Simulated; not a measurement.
# The hydrogen on a lattice site H_N in Be3N2 (P6_3/mmc) at charge +3, part 2 of 3

One charge state (+3) of a hydrogen on a lattice site in Be3N2 (P6_3/mmc), run in a cell of 120 host atoms with 1 N taken out and 1 H put in.

Plane-wave PAW DFT, PBEsol and r2SCAN; relaxation and single points of a defect supercell at fixed charge in a uniform background.

So far: Starting point; Relaxation, PBEsol.

## 2. Relaxation, PBEsol (continued)

Level of this step: plane-wave PAW DFT, PBEsol; relaxation of all atoms of a defect supercell at fixed charge in a uniform background.

The steps of the relaxation:

| step | energy less that of the first step (eV) | largest force component (eV/Å) |
| --- | --- | --- |
| 1 | 0.0000 | 2.6681 |
| 2 | -3.2776 | 1.4123 |
| 3 | -4.4401 | 0.2252 |
| 4 | -4.3474 | 0.4057 |
| 5 | -4.4884 | 0.0359 |
| 6 | -4.4911 | 0.0360 |
| 7 | -4.4815 | 0.1498 |
| 8 | -4.4919 | 0.0107 |

Relaxation steps 4, 7 were tried and not accepted.

The atoms that moved most (Å, from the sites as typed, ahead of the random displacement, the mean shift of all atoms taken out):

| atom | dx | dy | dz | length |
| --- | --- | --- | --- | --- |
| Be95 | 0.213 | 0.119 | 0.064 | 0.253 |
| Be101 | -0.004 | 0.242 | -0.064 | 0.250 |
| Be70 | 0.193 | -0.119 | -0.056 | 0.234 |
| Be94 | -0.191 | 0.101 | 0.053 | 0.223 |
| Be6 | -0.005 | -0.196 | 0.046 | 0.201 |
| Be42 | -0.169 | -0.099 | -0.044 | 0.201 |
| Be104 | -0.017 | 0.003 | -0.089 | 0.090 |
| Be15 | -0.007 | -0.005 | -0.089 | 0.089 |

The largest force component ends at 0.0107 eV/Å, within the tolerance of 0.02 eV/Å. The energy fell by 4.49 eV, counted from the randomly displaced start.

Neighbours of H112 at the end:

| atom | distance (Å) |
| --- | --- |
| Be42 | 1.935 |
| Be6 | 1.946 |
| Be94 | 2.015 |
| Be70 | 2.048 |
| Be101 | 2.111 |
| Be95 | 2.123 |
| Be103 | 2.470 |
| Be106 | 2.471 |

## 3. Levels and charges at this geometry

The relaxed structure is kept and the sampling changed to a 2×2×2 shifted mesh. This run also reports how far each state near the gap is spread, and the spin density at the nuclei.

The sampling is now a 2×2×2 shifted mesh.

File qp3_M1.point/input.yaml:

```yaml
crystal:
  checkpoint: "../qp3_M1.relax.run"
  host: checkpoint
total_charge: 3
basis:
  ecutwfc: 420
  xc_grid: 2
hamiltonian:
  xc: pbesol
kpoints:
  mp_grid: { grid: [2, 2, 2], shift: [0.5, 0.5, 0.5] }
magnetization:
  spin_polarized: true
  initial_magnetization: 1
  spin_locking: { lock_magnetization: hard }
scf:
  occupations: { method: fermi_dirac, width: 0.01 }
  max_iter: 100
output:
  forces: true
  eigenvalues: true
  charged_corrections:
    epsilon: [4.54, 4.54, 5.47]
    static_epsilon: [11.71, 11.71, 32.82]
    defect_position: [0.5, 0.5, 0.5]
  eigenstates: { localisation: true }
  populations: true
  efg: {}
checkpoint:
  read: "../qp3_M1.relax.run"
  write: "../qp3_M1.point.run"
  compress: false
  write_wavefunctions: false
  write_every: 100000
```

The run is started by

```sh
> dft run input.yaml --threads 4 --pin off --max-ram 7536MiB --backend cpu --events-out ev --progress --plain --runs-dir out
```

Numbers of over 12 decimals in the logs are rounded to 6 here.

Log:

```text
[...]
crystal.checkpoint: the structure is that of <dir>, a `relax` run, at its step 8: its result, under pbesol at a charge of 3 e; 120 atoms read, 0 with a starting moment; crystal.structure_sha256 for this input is
[...]
Crystal: 120 atoms, lattice volume = 812.349 Å³
Basis set: ecut = 420 eV, 15933 PW (Γ), exchange–correlation on 144×144×144 points (8 copies of the dense FFT grid, shifted against one another)
Bands: 309, of which v1, the nominal top of the filled ones, is band 189 counted from 1 (188 counted from 0)
Symmetry: 1 space group operations
[...]
k-points: 4 of 8 (time reversal used)
[...]
Stability of the state it starts from, as read at its close in the collinear treatment: not read negative (Ritz values of 1 − χ₀K, real part plus size of imaginary part, from 1.2 to 1.5, by its mixing steps under no symmetry); [...]
Starting moments: Σ|m| = 1 μB on 120 of 120 sites; this step starts from the density that it was given
[...]
iter 1 solved again at ethr=3.98e-6 eV; its pass at ethr=3.10e-3 eV (dr2=1.50e-2 eV) is discarded
SCF iter   1: F=—  HF=-24466.482734 eV  |F-HF|=—  |Δ(HF+E_count)|=         —  Δρ=2.10e-3 (↑1.54e-4 ↓2.10e-3)  dr2=1.47e-2  dr2_m=8.54e-3  M=1.000 μB ∫|m|=1.088 μB  β_m=0.30  ethr=3.98e-6  ⟨swp⟩=12.4  Hψ=27423  notcnv=0  defer=80
[...]
spin=Collinear: Kerker preconditioning applied to the charge; magnetization (m = ρ↑ − ρ↓) channel mixes plain (no charge-response kernel on spin).
SCF iter   2: F=—  HF=-24466.483259 eV  |F-HF|=—  |Δ(HF+E_count)|=   5.25e-4  Δρ=1.53e-3 (↑1.31e-4 ↓1.53e-3)  dr2=8.18e-3  dr2_m=4.68e-3  M=1.000 μB ∫|m|=1.088 μB  β_m=0.65  ethr=3.89e-6  ⟨swp⟩=1.4  Hψ=2826  notcnv=0  defer=65
[...]
SCF iter   9: F=-24466.483603 eV  HF=-24466.483603 eV  |F-HF|=2.89e-8  |Δ(HF+E_count)|=   2.41e-8  Δρ=8.51e-7 (↑6.94e-7 ↓8.51e-7)  dr2=3.36e-8  dr2_m=2.50e-10  M=1.000 μB ∫|m|=1.086 μB  ethr=2.65e-11  ⟨swp⟩=19.9  Hψ=14075  notcnv=0
SCF 1 converged in 9 iterations: F = -24466.483603 eV  dr2 = 3.36e-8
[...]
SCF converged after 9 iterations
[...]
Magnetization: 1.0000 μB (189.0000 up, 188.0000 down)
Absolute magnetization: 1.0872 μB (∫|ρ↑−ρ↓|, with the PAW one-centre terms)
[...]
Per-site moments (μB) at R_I (Å): [(-0.00022623, 0.686127), (-0.000179788, 0.685385), (-0.000225369, 0.686170), [... 117 left out ...]
Free energy (F): -24466.483603 eV
[...]
Internal energy: -24466.476688 eV  (E = F + TS)
E sigma→0 (E₀):  -24466.480146 eV
Entropy (-TS):   -0.006915 eV (-0.058 meV/atom)
Fermi energy:    7.578670 (↑ 9.472966, ↓ 7.565333) eV
[...]
--- Forces (eV/Å), atoms counted from 1 ---
  atom   1  Be     0.00137054     0.03231446     0.00209108
  atom   2  Be     0.00221890     0.02967649     0.01293696
  [... 3 atoms left out ...]
  atom   6  Be    -0.00759938    -0.01030344    -0.03443768
  [... 17 atoms left out ...]
  atom  24  N     -0.01531991     0.01259019     0.01877867
  [... 17 atoms left out ...]
  atom  42  Be     0.00652528    -0.00253203     0.00858587
  [... 27 atoms left out ...]
  atom  70  Be    -0.00577332    -0.00616490     0.00378289
  [... 23 atoms left out ...]
  atom  94  Be     0.00506630    -0.00025877    -0.00683055
  atom  95  Be    -0.00931453     0.00118865    -0.00438029
  [... 5 atoms left out ...]
  atom 101  Be    -0.00096189    -0.00322872     0.03346202
  [... 1 atom left out ...]
  atom 103  Be     0.00119758    -0.06612073    -0.00808796
  [... 2 atoms left out ...]
  atom 106  Be     0.00172329     0.07060356     0.00859653
  [... 5 atoms left out ...]
  atom 112  H      0.00561123     0.00311173     0.00232175
  [... 8 atoms left out ...]
  max |Σ_I F_I| component: 9.20e-6 eV/Å
--- PAW observables at the nuclei: V_zz in 10²¹ V/m², potentials from the cell's mean, atoms counted from 1 ---
  [... 10 lines on atoms farther from the defect left out ...]
  atom   6  Be V_zz =    +0.899681   η = 0.3782   by run symmetry: allowed
            electrostatic potential = -243.544522 V   contact ρ = 235.858319 e/Å³   contact ρ_s (e/Å³): all electrons -0.001538, valence -0.001191
  [... 34 lines on atoms farther from the defect left out ...]
  atom  24  N  V_zz =    -1.700292   η = 0.0671   by run symmetry: allowed
[...]
atom  42  Be V_zz =    +0.890877   η = 0.3703   by run symmetry: allowed
[...]
atom  70  Be V_zz =    +0.974341   η = 0.3489   by run symmetry: allowed
[...]
atom  94  Be V_zz =    +0.952242   η = 0.3519   by run symmetry: allowed
[...]
atom  95  Be V_zz =    +1.018526   η = 0.3345   by run symmetry: allowed
[...]
atom 101  Be V_zz =    +1.013642   η = 0.3443   by run symmetry: allowed
[...]
atom 103  Be V_zz =    +1.301437   η = 0.0060   by run symmetry: allowed
[...]
atom 106  Be V_zz =    +1.298835   η = 0.0139   by run symmetry: allowed
[...]
atom 112  H  V_zz =    -0.141557   η = 0.0548   by run symmetry: allowed
[...]
F Makov-Payne    = n/a  (the rows are of the electrons' constant alone; dft place-levels tells what screens the charge)
[...]
--- Band table (eV; the first three rows and the last of 8) ---
[...]
[... further k-points left out ...]
--- Löwdin populations: 120 sites ---
  site symbol       q [e]    m [muB]
     0     Be      0.5168    -0.0007
     1     Be      0.5163    -0.0006
  [... 3 atoms left out ...]
     5     Be      0.5276    -0.0000
  [... 17 atoms left out ...]
    23      N      6.7761     0.0062
  [... 17 atoms left out ...]
    41     Be      0.5274    -0.0001
  [... 27 atoms left out ...]
    69     Be      0.5260    -0.0001
  [... 23 atoms left out ...]
    93     Be      0.5263    -0.0001
    94     Be      0.5253    -0.0000
  [... 5 atoms left out ...]
   100     Be      0.5256     0.0000
  [... 1 atom left out ...]
   102     Be      0.5221    -0.0006
  [... 2 atoms left out ...]
   105     Be      0.5221    -0.0006
  [... 5 atoms left out ...]
   111      H      1.5661     0.0003
  [... 8 atoms left out ...]
  spilling = 0.048538 (of n_electrons = 377.000000)
```

Wall time 4.2 min (4 threads of Arm Neoverse V2, shared host); peak memory 5.2 GiB.

The column dr2 measures how far the density is from self-consistency, as an energy; F and HF (Harris–Foulkes) agree once it is small.

Under PBEsol at a 2×2×2 shifted mesh the largest force component on this structure is 0.18 eV/Å, so it isn't at rest in these settings.

From eigenstates.tsv, first k-point; energies on the run's zero. The participation number counts the atoms that a state is spread over, of 120; bands count from 0.

| spin | band | energy (eV) | occupation | participation | largest share on | share |
| --- | --- | --- | --- | --- | --- | --- |
| down | 183 | 7.098 | 1.00 | 58.0 | N82 | 0.03 |
| down | 184 | 7.175 | 1.00 | 49.2 | N26 | 0.05 |
| down | 185 | 7.202 | 1.00 | 63.6 | N87 | 0.03 |
| down | 186 | 7.249 | 1.00 | 60.8 | N26 | 0.03 |
| down | 187 | 7.271 | 1.00 | 53.7 | N59 | 0.03 |
| down | 188 | 7.568 | 0.44 | 58.7 | N26 | 0.03 |
| down | 189 | 11.414 | 0.00 | 22.9 | H112 | 0.12 |
| down | 190 | 11.598 | 0.00 | 16.3 | H112 | 0.15 |
| down | 191 | 11.789 | 0.00 | 22.5 | H112 | 0.13 |
| down | 192 | 12.238 | 0.00 | 107.8 | Be13 | 0.01 |
| down | 193 | 12.275 | 0.00 | 85.0 | Be107 | 0.02 |
| up | 183 | 7.075 | 1.00 | 57.8 | N82 | 0.03 |
| up | 184 | 7.132 | 1.00 | 49.5 | N26 | 0.05 |
| up | 185 | 7.165 | 1.00 | 63.4 | N26 | 0.03 |
| up | 186 | 7.218 | 1.00 | 62.2 | N19 | 0.03 |
| up | 187 | 7.231 | 1.00 | 54.6 | N59 | 0.03 |
| up | 188 | 7.524 | 1.00 | 59.3 | N26 | 0.03 |
| up | 189 | 11.408 | 0.00 | 22.8 | H112 | 0.12 |
| up | 190 | 11.592 | 0.00 | 16.3 | H112 | 0.15 |
| up | 191 | 11.783 | 0.00 | 22.4 | H112 | 0.13 |
| up | 192 | 12.234 | 0.00 | 107.8 | Be13 | 0.01 |
| up | 193 | 12.271 | 0.00 | 85.0 | Be107 | 0.02 |

Valence electrons by atom (Löwdin), nearest atoms first, with the excess over far atoms of the same element, which can also hold differences between inequivalent host sites (the log counts sites from 0):

| atom | distance from the centre (Å) | electrons | excess |
| --- | --- | --- | --- |
| H112 | 0.07 | 1.566 | - |
| Be42 | 2.00 | 0.527 | 0.011 |
| Be6 | 2.00 | 0.528 | 0.011 |
| Be94 | 2.03 | 0.526 | 0.010 |
| Be70 | 2.03 | 0.526 | 0.010 |
| Be101 | 2.06 | 0.526 | 0.009 |
| Be95 | 2.06 | 0.525 | 0.009 |
| Be103 | 2.47 | 0.522 | 0.006 |

The atoms' spheres hold 0.73 of the 1 μB, none over 0.03 μB.

Isotropic hyperfine couplings from the contact spin densities (Fermi contact term with core polarisation, no dipolar part), the largest:

| atom | isotope | distance from the centre (Å) | contact spin density (e/Å³) | A (MHz) |
| --- | --- | --- | --- | --- |
| Be44 | 9Be | 6.17 | -0.00857 | 0.8 |
| Be47 | 9Be | 6.17 | -0.00853 | 0.8 |
| Be75 | 9Be | 6.17 | -0.00852 | 0.8 |
| Be16 | 9Be | 5.49 | -0.00851 | 0.8 |
| Be78 | 9Be | 6.18 | -0.00851 | 0.8 |
| Be13 | 9Be | 5.49 | -0.00850 | 0.8 |
| Be76 | 9Be | 5.49 | -0.00823 | 0.8 |
| Be46 | 9Be | 5.49 | -0.00822 | 0.8 |
| Be73 | 9Be | 5.48 | -0.00821 | 0.8 |
| Be43 | 9Be | 5.48 | -0.00820 | 0.8 |

## 4. Single point, r2SCAN

r2SCAN on the same structure is run to see how far the result rests on the functional, though not on the errors that semilocal functionals share; the sampling changes too, to one point at (¼, ¼, ¼), so differences hold both changes. This run also reports how far each state near the gap is spread, and the spin density at the nuclei.

The sampling is now one point at (¼, ¼, ¼).

qp3_M1.r2scan/input.yaml, as its differences from qp3_M1.point/input.yaml of step 3:

```diff
@@ -5,8 +5,8 @@
 basis:
-  ecutwfc: 420
+  ecutwfc: 500
   xc_grid: 2
 hamiltonian:
-  xc: pbesol
+  xc: r2scan
 kpoints:
-  mp_grid: { grid: [2, 2, 2], shift: [0.5, 0.5, 0.5] }
+  mp_grid: { grid: [1, 1, 1], shift: [0.25, 0.25, 0.25] }
 magnetization:
@@ -29,4 +29,3 @@
 checkpoint:
-  read: "../qp3_M1.relax.run"
-  write: "../qp3_M1.point.run"
+  write: "../qp3_M1.r2scan.run"
   compress: false
```

Log:

```text
[...]
Warning: This run holds its total moment fixed (magnetization.spin_locking.lock_magnetization: hard) and mixes its density by anderson or broyden (scf.mixing.algorithm, typed or taken by auto). [...]
[...]
Crystal: 120 atoms, lattice volume = 812.349 Å³
Basis set: ecut = 500 eV, 20549 PW (Γ), exchange–correlation on 144×144×144 points (8 copies of the dense FFT grid, shifted against one another)
Bands: 309, of which v1, the nominal top of the filled ones, is band 189 counted from 1 (188 counted from 0)
Symmetry: 1 space group operations
[...]
k-points: 1
[...]
Starting moments: Σ|m| = 1 μB on 120 of 120 sites
[...]
atom 112  H  V_zz =    -0.139932   η = 0.1014   by run symmetry: allowed
[...]
--- Band table (eV) ---
[...]
--- Löwdin populations: 120 sites ---
  site symbol       q [e]    m [muB]
     0     Be      0.5007    -0.0010
     1     Be      0.5004    -0.0011
[...]
5     Be      0.5092    -0.0005
[...]
23      N      6.8304     0.0091
[...]
41     Be      0.5103     0.0000
[...]
69     Be      0.5086     0.0001
[...]
93     Be      0.5089    -0.0000
    94     Be      0.5075     0.0001
  [... 5 atoms left out ...]
   100     Be      0.5067    -0.0005
  [... 1 atom left out ...]
   102     Be      0.5039    -0.0008
  [... 2 atoms left out ...]
   105     Be      0.5039    -0.0008
  [... 5 atoms left out ...]
   111      H      1.6063    -0.0003
  [... 8 atoms left out ...]
  spilling = 0.045137 (of n_electrons = 377.000000)
[key lines of the parts left out:]
SCF converged after 14 iterations
Magnetization: 1.0000 μB (189.0000 up, 188.0000 down)
Free energy (F): -24987.439570 eV
Fermi energy:    7.398928 (↑ 9.654263, ↓ 7.296991) eV
```

It took 1.8 min on 4 threads; peak memory 3.5 GiB.

Under r2SCAN at one point at (¼, ¼, ¼) the largest force component on this structure is 0.08 eV/Å.

Under r2SCAN at one point at (¼, ¼, ¼), the highest filled state is spin up, spread over 61 of 120 atoms, and the lowest empty one, 0.11 eV above it, is spin down, spread over 59 of 120 atoms.

The atoms' spheres hold 0.76 of the 1 μB, none over 0.03 μB.

Contact couplings A = (2/3) μ0 ge μB gN μN ρs / (2S h), for each element's most abundant magnetic isotope:

| atom | isotope | distance from the centre (Å) | contact spin density (e/Å³) | A (MHz) |
| --- | --- | --- | --- | --- |
| N26 | 14N | 4.09 | 0.0299 | 1.4 |
| N120 | 14N | 4.11 | 0.0288 | 1.4 |
| Be13 | 9Be | 5.49 | -0.0146 | 1.4 |
| Be16 | 9Be | 5.49 | -0.0145 | 1.4 |
| N27 | 14N | 4.96 | 0.0281 | 1.3 |

(Part 2 of 3 ends here.)

[Logs are printed without paths, hosts, clocks, repeated set-up lines and the standing remarks that a program may print on its own settings, such as how far it seeks lower states.]

[Hosts, paths, dates, database ids (printed as entryN), source tags and the programs' standing remarks are cut or masked in the printed files.]

[A defect's name tells the site on which it was built; relaxed atoms can leave that site.]

[For some hosts the program warned that the k-mesh of the response run may be too coarse for force constants and the static dielectric constant; such warnings are not shown here.]
